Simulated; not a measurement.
## Ni3Pt: which magnetic order is lowest

Wanted: the moments of Ni3Pt and the energy of each order that was tried.

Main program and level: unnamed code; r²SCAN; plane-wave spin-polarised DFT, collinear, default PAW files, self-consistent single point.

## Step 1: The structure

It takes space group Pm-3m (No. 221, cubic). The conventional cell has a = 3.625 Å, b = 3.625 Å, c = 3.625 Å, α = 90.00°, β = 90.00°, γ = 90.00°. Nearest to Ni lie 8 Ni at 2.56 Å and 4 Pt at 2.56 Å. Nearest to Pt lie 12 Ni at 2.56 Å. Farther neighbours are not listed.

## Step 2: Order 1, typed as ferro +++

A self-consistent run from these starting moments shows which magnetic state they lead to.

All moments start parallel, the simplest order.

input.yaml

```yaml
crystal:
  lattice:
    - [3.62456679, 0.0, 0.0]
    - [0.0, 3.62456679, 0.0]
    - [0.0, 0.0, 3.62456679]
  atoms:
    - { symbol: Ni, position: [0.5, 0.0, 0.5], spin: 1.0 }
    - { symbol: Ni, position: [0.0, 0.5, 0.5], spin: 1.0 }
    - { symbol: Ni, position: [0.5, 0.5, 0.0], spin: 1.0 }
    - { symbol: Pt, position: [0.0, 0.0, 0.0] }
magnetization:
  spin_polarized: true
kpoints:
  mp_grid: { grid: [10, 10, 10] }
hamiltonian:
  xc: r2scan
scf:
  occupations: { method: fermi_dirac, width: 0.1 }
  lower_state_search: "off"
checkpoint:
  write: ground.run
  compress: false
  write_wavefunctions: false
  write_every: 100000
output:
  write_density: true
  write_potential: true
  elf: true
  volumetric_format: npy
```

The run is started by

```bash
> dft run input.yaml --threads 2 --pin off --max-ram 5120MiB --backend cpu --events-out ev --progress --plain --runs-dir out
```

Numbers of over 12 decimals in the logs are rounded to 6 here.

Output:

```text
Engine: dft, aarch64-unknown-linux-gnu
Pseudopotentials: kind: paw
Pseudopotential: Ni, paw, valence charge 18, recommended cutoff 500 eV (meta_gga), Ni.paw
Pseudopotential: Pt, paw, valence charge 18, recommended cutoff 500 eV (meta_gga), Pt.paw
Functional definition: r2SCAN
  parameter k0 = 0.174
  parameter k1 = 0.065
  parameter a1 = 4.9479
  exchange = r2scan_x(k0 = k0, k1 = k1, a1 = a1)
  correlation = r2scan_c
Crystal: 4 atoms, lattice volume = 47.618 Å³
Basis set: ecut = 500 eV, 1213 PW (Γ), exchange–correlation on 108×108×108 points (64 copies of the dense FFT grid, shifted against one another)
Bands: 45, of which v1, the nominal top of the filled ones, is band 36 counted from 1 (35 counted from 0)
Symmetry: 48 space group operations
Space group: Pm-3m (ITA 221), of the structure as read, at distance tolerance 3.6e-5 Å
Magnetic group: BNS 221.92 (UNI 1594), of the structure as read, at distance tolerance 3.6e-5 Å
k-points: 56 of 1000
Non-local potential: Ni, projectors of the file, l = 0: 3, l = 1: 2, l = 2: 3, l = 3: 1
Non-local potential: Pt, projectors of the file, l = 0: 3, l = 1: 2, l = 2: 2, l = 3: 1
PAW form: soft (Blöchl's): semilocal exchange-correlation on the pseudo side does not see the compensation charge
PAW frozen core: Ni, regenerated for the run's functional (the file was generated under x = pbe(κ = 0.804, μ = 0.219515), c = pbe(β = 0.066725))
PAW frozen core: Pt, regenerated for the run's functional (the file was generated under x = pbe(κ = 0.804, μ = 0.219515), c = pbe(β = 0.066725))
PAW one-centre angular grid: Ni, 590 points (default); XC on 160 Gauss nodes
PAW one-centre angular grid: Pt, 590 points (default); XC on 160 Gauss nodes
Initial density: superposition of atomic densities (chi_scale 0.1, normalization cell)
Starting moments: Σ|m| = 3 μB on 3 of 4 sites
Initial wavefunctions: pseudopotential atomic-orbital guess
Functional: x = r2scan, c = r2scan; τ floored in thin density (d = 2e-4 eV/Å³)
SCF iter   1: F=-30033.977406 eV  HF=-30076.650056 eV  |F-HF|=4.27e1  |Δ(HF+E_count)|=         —  Δρ=1.93e-1 (↑9.40e-2 ↓1.93e-1)  dr2=4.73e1  dr2_τ=4.56e-1  dr2_m=1.60e0  M=1.449 μB ∫|m|=1.489 μB  β_m=0.30  ethr=3.10e-3  ⟨swp⟩=5.6  Hψ=17257  notcnv=0  defer=23
preconditioner: auto → Kerker (q_TF=auto, 2.923 Å⁻¹)  [metal: Δε(μ)=0.020 eV  Ē_g=10.129 eV  σ=0.100 eV  W_gap=0.05  n_scr=18 (ndim 8)  ℏωp=34.0 eV  f_vac=0.000  D(μ)=4.93/eV (n_scr^D=80)]
spin=Collinear: Kerker preconditioning applied to the charge; magnetization (m = ρ↑ − ρ↓) channel mixes plain (no charge-response kernel on spin).
SCF iter   2: F=-30071.342446 eV  HF=-30073.232593 eV  |F-HF|=1.89e0  |Δ(HF+E_count)|=    3.42e0  Δρ=5.66e-2 (↑2.99e-2 ↓5.66e-2)  dr2=1.51e0  dr2_τ=3.62e-1  dr2_m=1.00e-1  M=2.597 μB ∫|m|=2.709 μB  β_m=1.00  ethr=3.10e-3  ⟨swp⟩=3.1  Hψ=11294  notcnv=0  defer=192  κ⁻¹=1.0e0(r=1)
SCF iter   3: F=-30072.689002 eV  HF=-30072.920470 eV  |F-HF|=2.31e-1  |Δ(HF+E_count)|=   3.12e-1  Δρ=2.05e-2 (↑9.60e-3 ↓2.05e-2)  dr2=5.01e-1  dr2_τ=6.23e-3  dr2_m=2.09e-2  M=2.437 μB ∫|m|=2.717 μB  β_m=0.30  ethr=2.10e-3  ⟨swp⟩=2.6  Hψ=9239  notcnv=0  defer=179  κ⁻¹=1.1e-2(r=2)
SCF iter   4: F=-30072.995765 eV  HF=-30072.962970 eV  |F-HF|=3.28e-2  |Δ(HF+E_count)|=   4.25e-2  Δρ=1.04e-2 (↑7.33e-3 ↓1.04e-2)  dr2=9.43e-2  dr2_τ=3.55e-3  dr2_m=7.18e-3  M=2.534 μB ∫|m|=2.837 μB  β_m=1.00  ethr=6.95e-4  ⟨swp⟩=2.0  Hψ=6097  notcnv=0  defer=178  κ⁻¹=4.4e-5(r=3)
SCF iter   5: F=-30073.022953 eV  HF=-30073.025920 eV  |F-HF|=2.97e-3  |Δ(HF+E_count)|=   6.30e-2  Δρ=1.18e-2 (↑6.74e-3 ↓1.18e-2)  dr2=8.20e-2  dr2_τ=3.27e-3  dr2_m=2.56e-2  M=2.639 μB ∫|m|=3.017 μB  β_m=1.00  ethr=1.31e-4  ⟨swp⟩=2.0  Hψ=9178  notcnv=0  defer=178  κ⁻¹=8.3e-6(r=4)
SCF iter   6: F=-30073.067397 eV  HF=-30073.006650 eV  |F-HF|=6.07e-2  |Δ(HF+E_count)|=   1.93e-2  Δρ=6.66e-3 (↑2.51e-3 ↓6.66e-3)  dr2=2.56e-2  dr2_τ=5.52e-4  dr2_m=2.61e-3  M=2.680 μB ∫|m|=3.090 μB  β_m=1.00  ethr=1.14e-4  ⟨swp⟩=2.2  Hψ=8927  notcnv=0  defer=179  κ⁻¹=1.5e-6(r=5)
SCF iter   7: F=-30073.085683 eV  HF=-30073.031977 eV  |F-HF|=5.37e-2  |Δ(HF+E_count)|=   2.53e-2  Δρ=3.26e-3 (↑1.03e-3 ↓3.26e-3)  dr2=4.93e-3  dr2_τ=6.59e-5  dr2_m=8.22e-4  M=2.700 μB ∫|m|=3.129 μB  β_m=1.20  ethr=3.56e-5  ⟨swp⟩=1.6  Hψ=5862  notcnv=0  defer=179
Mixer restart at iter 7: flushing history
spin-set hold released at iteration 7 (site moments contracting): the magnetisation degrees of freedom join the quasi-Newton model from the next iteration; the mixer history was flushed
SCF iter   8: F=-30073.090802 eV  HF=-30073.052457 eV  |F-HF|=3.83e-2  |Δ(HF+E_count)|=   2.05e-2  Δρ=2.39e-3 (↑8.61e-4 ↓2.39e-3)  dr2=1.81e-3  dr2_τ=2.41e-5  dr2_m=5.73e-4  M=2.721 μB ∫|m|=3.168 μB  β_m=1.20  ethr=6.85e-6  ⟨swp⟩=2.1  Hψ=6961  notcnv=0  defer=179  κ⁻¹=1.0e0(r=1)
SCF iter   9: F=-30073.095787 eV  HF=-30073.079992 eV  |F-HF|=1.58e-2  |Δ(HF+E_count)|=   2.75e-2  Δρ=1.83e-3 (↑8.72e-4 ↓1.83e-3)  dr2=9.61e-4  dr2_τ=8.48e-6  dr2_m=3.39e-4  M=2.763 μB ∫|m|=3.235 μB  β_m=1.20  ethr=2.51e-6  ⟨swp⟩=2.0  Hψ=9362  notcnv=0  defer=179  κ⁻¹=5.4e-2(r=2)
[...]
SCF iter  11: F=-30073.099481 eV  HF=-30073.098569 eV  |F-HF|=9.12e-4  |Δ(HF+E_count)|=   7.67e-5  Δρ=6.54e-4 (↑6.54e-4 ↓6.41e-4)  dr2=1.06e-4  dr2_τ=1.77e-6  dr2_m=4.85e-5  M=2.820 μB ∫|m|=3.325 μB  β_m=1.20  ethr=2.60e-7  ⟨swp⟩=2.0  Hψ=8269  notcnv=0  defer=179  κ⁻¹=1.4e-2(r=4)
SCF iter  12: F=-30073.099736 eV  HF=-30073.099560 eV  |F-HF|=1.76e-4  |Δ(HF+E_count)|=   9.91e-4  Δρ=3.96e-4 (↑3.96e-4 ↓3.34e-4)  dr2=5.45e-5  dr2_τ=8.13e-7  dr2_m=4.86e-6  M=2.835 μB ∫|m|=3.347 μB  β_m=1.20  ethr=1.47e-7  ⟨swp⟩=2.0  Hψ=9402  notcnv=0  defer=179  κ⁻¹=3.7e-3(r=5)
SCF iter  13: F=-30073.099713 eV  HF=-30073.099328 eV  |F-HF|=3.85e-4  |Δ(HF+E_count)|=   2.33e-4  Δρ=3.22e-4 (↑1.67e-4 ↓3.22e-4)  dr2=2.28e-5  dr2_τ=1.78e-7  dr2_m=1.70e-5  M=2.833 μB ∫|m|=3.342 μB  β_m=1.20  ethr=7.56e-8  ⟨swp⟩=2.0  Hψ=9024  notcnv=0  defer=179  κ⁻¹=2.4e-4(r=6)
SCF iter  14: F=-30073.099771 eV  HF=-30073.099627 eV  |F-HF|=1.44e-4  |Δ(HF+E_count)|=   2.99e-4  Δρ=2.19e-4 (↑9.07e-5 ↓2.19e-4)  dr2=1.60e-5  dr2_τ=8.92e-8  dr2_m=4.82e-6  M=2.838 μB ∫|m|=3.351 μB  β_m=1.20  ethr=3.17e-8  ⟨swp⟩=2.0  Hψ=8944  notcnv=0  defer=179  κ⁻¹=2.1e-4(r=7)
SCF iter  15: F=-30073.099804 eV  HF=-30073.099799 eV  |F-HF|=5.02e-6  |Δ(HF+E_count)|=   1.72e-4  Δρ=5.52e-5 (↑4.81e-5 ↓5.52e-5)  dr2=2.24e-6  dr2_τ=1.55e-8  dr2_m=4.96e-8  M=2.845 μB ∫|m|=3.362 μB  β_m=1.20  ethr=2.22e-8  ⟨swp⟩=2.0  Hψ=8994  notcnv=0  defer=179  κ⁻¹=7.1e-5(r=8)
SCF iter  16: F=-30073.099806 eV  HF=-30073.099803 eV  |F-HF|=2.60e-6  |Δ(HF+E_count)|=   4.17e-6  Δρ=3.41e-5 (↑2.34e-5 ↓3.41e-5)  dr2=7.70e-7  dr2_τ=5.79e-9  dr2_m=6.19e-8  M=2.846 μB ∫|m|=3.362 μB  β_m=1.20  ethr=3.11e-9  ⟨swp⟩=2.1  Hψ=8038  notcnv=0  defer=179  κ⁻¹=4.2e-5(r=8)
SCF iter  17: F=-30073.099807 eV  HF=-30073.099806 eV  |F-HF|=5.98e-7  |Δ(HF+E_count)|=   2.80e-6  Δρ=1.25e-5 (↑1.04e-5 ↓1.25e-5)  dr2=7.02e-8  dr2_τ=1.31e-9  dr2_m=1.82e-8  M=2.845 μB ∫|m|=3.362 μB  β_m=1.20  ethr=1.39e-10  ⟨swp⟩=8.0  Hψ=21937  notcnv=0  κ⁻¹=1.7e-5(r=8)
SCF iter  18: F=-30073.099807 eV  HF=-30073.099807 eV  |F-HF|=2.95e-7  |Δ(HF+E_count)|=   4.21e-7  Δρ=1.28e-5 (↑8.12e-6 ↓1.28e-5)  dr2=7.75e-8  dr2_τ=8.32e-10  dr2_m=4.53e-9  M=2.845 μB ∫|m|=3.362 μB  β_m=1.20  ethr=9.75e-11  ⟨swp⟩=3.6  Hψ=15135  notcnv=0  κ⁻¹=4.9e-5(r=8)
SCF iter  19: F=-30073.099807 eV  HF=-30073.099806 eV  |F-HF|=1.08e-6  |Δ(HF+E_count)|=   9.32e-7  Δρ=8.29e-6 (↑5.93e-6 ↓8.29e-6)  dr2=1.19e-8  dr2_τ=4.39e-10  dr2_m=1.32e-8  M=2.845 μB ∫|m|=3.361 μB  β_m=1.20  ethr=9.75e-11  ⟨swp⟩=4.3  Hψ=16659  notcnv=0  κ⁻¹=3.0e-5(r=8)
SCF iter  20: F=-30073.099807 eV  HF=-30073.099807 eV  |F-HF|=9.67e-8  |Δ(HF+E_count)|=   1.17e-6  Δρ=3.13e-6 (↑2.77e-6 ↓3.13e-6)  dr2=5.16e-9  dr2_τ=7.01e-11  dr2_m=8.72e-10  M=2.845 μB ∫|m|=3.362 μB  ethr=1.65e-11  ⟨swp⟩=4.7  Hψ=17312  notcnv=0
SCF 1 converged in 20 iterations: F = -30073.099807 eV  dr2 = 5.16e-9
  greatest PAW one-centre occupation: 1.002 electrons in one spin orbital (limit 2), on the Ni atom at site 0 (counted from 0), in its partial waves of l = 1
this state was not tested for a lower state beside it, because the mixer in use, unlike msr1, does not test its closes by its own steps (another_mixer; see scf.mixing.algorithm and scf.lower_state_search)
SCF converged after 20 iterations
Magnetization: 2.8453 μB (37.4226 up, 34.5774 down)
Absolute magnetization: 3.3658 μB (∫|ρ↑−ρ↓|, with the PAW one-centre terms)
Spin contamination: 0.0779 ħ² per cell (⟨S²⟩ above its minimum at these occupations)
Per-site moments (μB) at R_I (Å): [(0.899171, 1.057219), (0.899171, 1.057219), (0.899171, 1.057219), (0.356490, 1.057219)]
Free energy (F): -30073.099807 eV
Harris-Foulkes:  -30073.099807 eV  (|F-HF|=9.67e-8)
Internal energy: -30072.943768 eV  (E = F + TS)
E sigma→0 (E₀):  -30073.021787 eV
Entropy (-TS):   -0.156039 eV (-39.010 meV/atom)
Fermi energy:    19.801977 eV
--- Per-component energies (eV) ---
  E_band       = -1049.800311
  E_kinetic    = 1483.630868
  E_local      = -11919.587016  (includes V_loc(G=0)·N_el)
  E_nonlocal   = 2126.858649
  E_hartree    = 4942.604936
  E_xc         = -486.654063
  E_vxc        = -688.430446  (∫ρ·V_xc dr)
  E_paw        = -14415.542127  (= ΣΔE_a)
  E_vpaw       = -1984.891373  (= ΣTr[D̂ρ^β])
  E_aug_tail   = 0.000806  (compensation charges beyond the density's cutoff)
  E_vtau       = 47.410346  (kinetic-family band-sum trace: ∫τ·v_τ [+ j·A + Jᵃ·Aᵃ] dr)
  E_ewald      = -11803.124121
  E_core_change = -1.131700  (= ΣΔE_core)
  E_smearing   = -0.156039  (= −TS)
  E_closure    = -0.000000  (closes the sum)
  Σ components = -30073.099807   (vs F -30073.099807, Δ=0.00e0)
--- Band table (eV; the first three rows and the last of 112) ---
  k-point 0 ↑: bands = [... 32 lower, 19.1238, 19.1238, 19.4276, 19.4276, 19.4276, 22.0237, 22.0237, 22.0237, ... 5 higher]
  k-point 1 ↑: bands = [... 32 lower, 19.0398, 19.0713, 19.1277, 19.1277, 19.4234, 21.3764, 22.5162, 22.5162, ... 5 higher]
  k-point 2 ↑: bands = [... 32 lower, 18.6857, 18.6857, 18.7933, 18.9418, 19.4128, 20.0250, 23.5866, 23.5866, ... 5 higher]
  k-point 55 ↓: bands = [... 32 lower, 19.8309, 19.8309, 19.8309, 20.1227, 20.1227, 20.1227, 20.3672, 20.3672, ... 5 higher]
```

Run time: 40 s. Hardware: 2 threads of Arm Neoverse V1, shared host; peak memory 0.55 GiB.

In the SCF lines HF is the Harris–Foulkes energy and dr2 the Hartree energy of the density residual, in eV; the loop may stop once dr2 is under the threshold and the program's other checks hold. Hψ counts applications of the Hamiltonian.

Site moment by atom:

```
atom  site moment (μB)
 Ni1             0.899
 Ni2             0.899
 Ni3             0.899
 Pt4             0.356
```

The run ends ferromagnetic, with moments up to 0.899 μB.

Spin density in the ac plane at fractional y = 0.000, with atoms of Ni and Pt within 0.2 Å of it.

Ten even steps from '_' (0.0 e/Å³) to '@' (3.3 e/Å³), each cell a mean:
```
____________________________
____________________________
____________________________
____________________________
____________________________
__________..--==::__________
__________..**@@==__________
__________..==**--__________
____________......__________
____________________________
____________________________
____________________________
____________________________
____________________________
```
Columns run along a (3.6 Å), rows up along c (3.6 Å). Atoms in or near the plane, at fractional coordinates: Ni at (0.50, 0.50), Pt at (0.00, 0.00).

Valence density in the ac plane at fractional y = 0.000, with atoms of Ni and Pt within 0.2 Å of it. It is the smooth field of the valence electrons, not physical close to the nuclei.

Values in e/Å³, 14 rows by 14 columns, each cell a mean:
```
10  9  5  2  1  0  0  0  0  0  1  3  6  9
 7  6  3  1  1  0  0  0  0  0  1  2  4  6
 3  2  1  1  0  0  0  0  0  0  0  1  2  3
 1  1  1  0  0  1  1  1  1  1  0  0  1  1
 0  0  0  0  1  2  5  6  4  1  1  0  0  0
 0  0  0  0  1  6 19 27 14  4  1  0  0  0
 0  0  0  0  2 10 36 51 27  6  1  0  0  0
 0  0  0  0  1  7 25 36 19  5  1  0  0  0
 0  0  0  0  1  2  7 10  6  2  1  0  0  0
 1  1  0  0  0  1  1  2  1  1  0  0  1  1
 2  2  1  1  0  0  0  0  0  0  0  1  1  2
 6  5  3  1  0  0  0  0  0  0  1  1  3  5
10  8  5  2  1  0  0  0  0  0  1  2  6  9
12 10  6  2  1  0  0  0  0  0  1  3  7 10
```
Columns run along a (3.6 Å), rows up along c (3.6 Å). Atoms in or near the plane, at fractional coordinates: Ni at (0.50, 0.50), Pt at (0.00, 0.00).

ELF in the ac plane at fractional y = 0.000, with atoms of Ni and Pt within 0.2 Å of it. It is the smooth field of the valence electrons, not physical close to the nuclei.

Ten even steps from '0' (0.16) to '9' (0.68), each cell a mean:
```
99852100113699
98632100122479
76422100012346
33221001001223
12210023200121
11000257520011
00001489731000
01001368520000
11100134200111
32220011001222
65322000012235
98632100022468
99852110123689
99963100113799
```
Columns run along a (3.6 Å), rows up along c (3.6 Å). Atoms in or near the plane, at fractional coordinates: Ni at (0.50, 0.50), Pt at (0.00, 0.00).

## Step 3: Order 2, typed as antiferro q=(0,0,1/2) +−+−+−

Wavevectors q are in fractions of the reciprocal vectors of the first cell as typed.

Opposed moments come next; the k mesh has the same density, so that energies compare.

The cell is doubled to 8 atoms to hold this order.

input.yaml, the sections that differ from step 2:

```yaml
crystal:
  lattice:
    - [3.62456679, 0.0, 0.0]
    - [0.0, 3.62456679, 0.0]
    - [0.0, 0.0, 7.24913358]
  atoms:
    - { symbol: Ni, position: [0.5, 0.0, 0.25], spin: 1.0 }
    - { symbol: Ni, position: [0.5, 0.0, 0.75], spin: -1.0 }
    - { symbol: Ni, position: [0.0, 0.5, 0.25], spin: 1.0 }
    - { symbol: Ni, position: [0.0, 0.5, 0.75], spin: -1.0 }
    - { symbol: Ni, position: [0.5, 0.5, 0.0], spin: 1.0 }
    - { symbol: Ni, position: [0.5, 0.5, 0.5], spin: -1.0 }
    - { symbol: Pt, position: [0.0, 0.0, 0.0] }
    - { symbol: Pt, position: [0.0, 0.0, 0.5] }
kpoints:
  mp_grid: { grid: [10, 10, 5] }
# magnetization, hamiltonian, scf, checkpoint: as in step 2
# output: removed
```

Output:

```text
[...]
Crystal: 8 atoms, lattice volume = 95.235 Å³
Basis set: ecut = 500 eV, 2435 PW (Γ), exchange–correlation on 108×108×216 points (64 copies of the dense FFT grid, shifted against one another)
Bands: 90, of which v1, the nominal top of the filled ones, is band 72 counted from 1 (71 counted from 0)
Symmetry: 8 space group operations
[...]
k-points: 63 of 500 (time reversal used)
[...]
Starting moments: Σ|m| = 6 μB on 6 of 8 sites
Starting magnetic order: antiferromagnet; a translation exchanges its spin sublattices: spin-degenerate at every k-point
[...]
SCF iter   1: F=-60065.894381 eV  HF=-60153.086807 eV  |F-HF|=8.72e1  |Δ(HF+E_count)|=         —  Δρ=1.58e-1 (↑1.58e-1 ↓1.58e-1)  dr2=9.67e1  dr2_τ=9.28e-1  dr2_m=4.38e0  M=0.000 μB ∫|m|=2.147 μB  β_m=0.30  ethr=3.10e-3  ⟨swp⟩=4.9  Hψ=17992  notcnv=0  defer=198
[...]
SCF iter  33: F=-60145.732851 eV  HF=-60145.732851 eV  |F-HF|=1.75e-8  |Δ(HF+E_count)|=   2.74e-7  Δρ=5.55e-6 (↑5.55e-6 ↓5.55e-6)  dr2=2.05e-8  dr2_τ=2.98e-10  dr2_m=1.56e-8  M=0.000 μB ∫|m|=3.382 μB  ethr=4.61e-11  ⟨swp⟩=2.0  Hψ=17691  notcnv=0
SCF 1 converged in 33 iterations: F = -60145.732851 eV  dr2 = 2.05e-8
[...]
SCF converged after 33 iterations
Magnetization: 0.0000 μB (72.0000 up, 72.0000 down)
Absolute magnetization: 3.4008 μB (∫|ρ↑−ρ↓|, with the PAW one-centre terms)
[...]
Per-site moments (μB) at R_I (Å): [(0.751185, 1.057219), (-0.751185, 1.057219), (0.751185, 1.057219), (-0.751185, 1.057219), (1.7293649622590132e-5, 1.057219), (-1.72936496226159e-5, 1.057219), (-2.7715410594949383e-6, 1.057219), (2.7715410594449032e-6, 1.057219)]
Free energy (F): -60145.732851 eV
[...]
Internal energy: -60145.313529 eV  (E = F + TS)
E sigma→0 (E₀):  -60145.523190 eV
Entropy (-TS):   -0.419322 eV (-52.415 meV/atom)
Fermi energy:    19.679471 eV
[...]
```

The job ended after 3.7 min (2 threads; peak memory 1.1 GiB; 7.2 min of CPU time).

Site moment by atom:

```
atom  site moment (μB)
 Ni1             0.751
 Ni2            -0.751
 Ni3             0.751
 Ni4            -0.751
 Ni5             0.000
 Ni6             0.000
 Pt7             0.000
 Pt8             0.000
```

The run ends antiferromagnetic, with moments up to 0.751 μB; some typed moments fell under 0.15 μB, 58.3 meV an atom above the first run in free energy.

## Step 4: Run 3 (antiferro q=(0,0,1/2) +−−++−)

A self-consistent run from these starting moments shows which magnetic state they lead to.

This order needs a doubled cell of 8 atoms.

Changes to input.yaml since step 3:

```diff
@@ -8,4 +8,4 @@
     - { symbol: Ni, position: [0.5, 0.0, 0.75], spin: -1.0 }
-    - { symbol: Ni, position: [0.0, 0.5, 0.25], spin: 1.0 }
-    - { symbol: Ni, position: [0.0, 0.5, 0.75], spin: -1.0 }
+    - { symbol: Ni, position: [0.0, 0.5, 0.25], spin: -1.0 }
+    - { symbol: Ni, position: [0.0, 0.5, 0.75], spin: 1.0 }
     - { symbol: Ni, position: [0.5, 0.5, 0.0], spin: 1.0 }
```

Output:

```text
[...]
Crystal: 8 atoms, lattice volume = 95.235 Å³
Basis set: ecut = 500 eV, 2435 PW (Γ), exchange–correlation on 108×108×216 points (64 copies of the dense FFT grid, shifted against one another)
Bands: 90, of which v1, the nominal top of the filled ones, is band 72 counted from 1 (71 counted from 0)
Symmetry: 8 space group operations
[...]
Per-site moments (μB) at R_I (Å): [(0.702024, 1.057219), (-0.702024, 1.057219), (-0.702024, 1.057219), (0.702024, 1.057219), (-0.000146399, 1.057219), (0.000146399, 1.057219), (-1.8187173789669715e-5, 1.057219), (1.818717378967011e-5, 1.057219)]
Free energy (F): -60145.699155 eV
[...]
Internal energy: -60145.287717 eV  (E = F + TS)
E sigma→0 (E₀):  -60145.493436 eV
Entropy (-TS):   -0.411439 eV (-51.430 meV/atom)
Fermi energy:    19.667899 eV
[...]
[key lines of the parts left out:]
SCF converged after 36 iterations
Magnetization: 0.0000 μB (72.0000 up, 72.0000 down)
```

Elapsed: 4.1 min, on 2 threads; peak memory 1.1 GiB; 8 min of CPU time.

Site moment by atom:

```
atom  site moment (μB)
 Ni1             0.702
 Ni2            -0.702
 Ni3            -0.702
 Ni4             0.702
 Ni5             0.000
 Ni6             0.000
 Pt7             0.000
 Pt8             0.000
```

The run ends antiferromagnetic, with moments up to 0.702 μB; some typed moments fell under 0.15 μB, 62.6 meV an atom above the first run in free energy.

(Continued in part 2 of 2.)

[Logs and program files are shortened in this print: banners, set-up blocks, solver, clock and traceback lines can be left out without a mark of their own.]

[Logs are printed without paths, hosts, clocks, repeated set-up lines and the standing remarks that a program may print on its own settings, such as how far it seeks lower states.]

[Hosts, paths, dates, database ids (printed as entryN), source tags and the programs' standing remarks are cut or masked in the printed files.]

[Where a cell is said to come from a database of computed structures, the database is the Materials Project.]
